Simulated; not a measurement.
## FeNi3 (Awaruite): parallel and opposed starts: cost of one run

PBEsol; plane-wave spin-polarised DFT, collinear, default PAW files, self-consistent single point. The cell holds 8 atoms.

This order needs a doubled cell of 8 atoms.

Contents of input.yaml:

```yaml
crystal:
  lattice:
    - [3.545, 0.0, 0.0]
    - [0.0, 3.545, 0.0]
    - [0.0, 0.0, 7.09]
  atoms:
    - { symbol: Fe, position: [0.0, 0.0, 0.0], spin: 2.8 }
    - { symbol: Fe, position: [0.0, 0.0, 0.5], spin: -2.8 }
    - { symbol: Ni, position: [0.0, 0.5, 0.25], spin: 1.0 }
    - { symbol: Ni, position: [0.0, 0.5, 0.75], spin: -1.0 }
    - { symbol: Ni, position: [0.5, 0.0, 0.25], spin: 1.0 }
    - { symbol: Ni, position: [0.5, 0.0, 0.75], spin: -1.0 }
    - { symbol: Ni, position: [0.5, 0.5, 0.0], spin: -1.0 }
    - { symbol: Ni, position: [0.5, 0.5, 0.5], spin: 1.0 }
magnetization:
  spin_polarized: true
kpoints:
  mp_grid: { grid: [12, 12, 6] }
hamiltonian:
  xc: pbesol
scf:
  occupations: { method: fermi_dirac, width: 0.1 }
  lower_state_search: "off"
checkpoint:
  write: ground.run
  compress: false
  write_wavefunctions: false
  write_every: 100000
```

Run with:

```
dft run input.yaml --threads 4 --pin off --max-ram 8192MiB --backend cpu --events-out ev --progress --plain --runs-dir out
```

The cutoff in use is 420 eV. For reference, a run of the same kind (4 atoms, 84 k-points, 46 bands, 895 plane waves and two spins; 18 SCF cycles) took 5.5 s and 0.52 GiB on the same hardware.

What time and memory should one allow on 4 threads of Arm Neoverse V2, shared host?

A cutoff of 420 eV is a sphere of radius 10.5 Å⁻¹, so a cell of 89 Å³ holds about V·G³/6π² = 1,741 plane waves. Symmetry cuts the 12×12×6 mesh from 864 to 112 points. The run has 112 k-points, 91 bands, 1,747 plane waves and two spins. Taking the work of a cycle as k-points × spins × bands × plane waves, that is 5.1 times the reference, or 28 s at the reference's 18 cycles. The run needed 25 SCF cycles, which makes it about 39 s. One copy of the wavefunctions takes 0.53 GiB at 16 bytes a coefficient, against 0.1 GiB in the reference; grids, projectors and work arrays come on top. Measured: about 42 s, with a peak of 1.2 GiB. The estimate holds within 25 %.

[Logs and program files are shortened in this print: banners, set-up blocks, solver, clock and traceback lines can be left out without a mark of their own.]

[Logs are printed without paths, hosts, clocks, repeated set-up lines and the standing remarks that a program may print on its own settings, such as how far it seeks lower states.]

[Hosts, paths, dates, database ids (printed as entryN), source tags and the programs' standing remarks are cut or masked in the printed files.]

[Where a cell is said to come from a database of computed structures, the database is the Materials Project.]
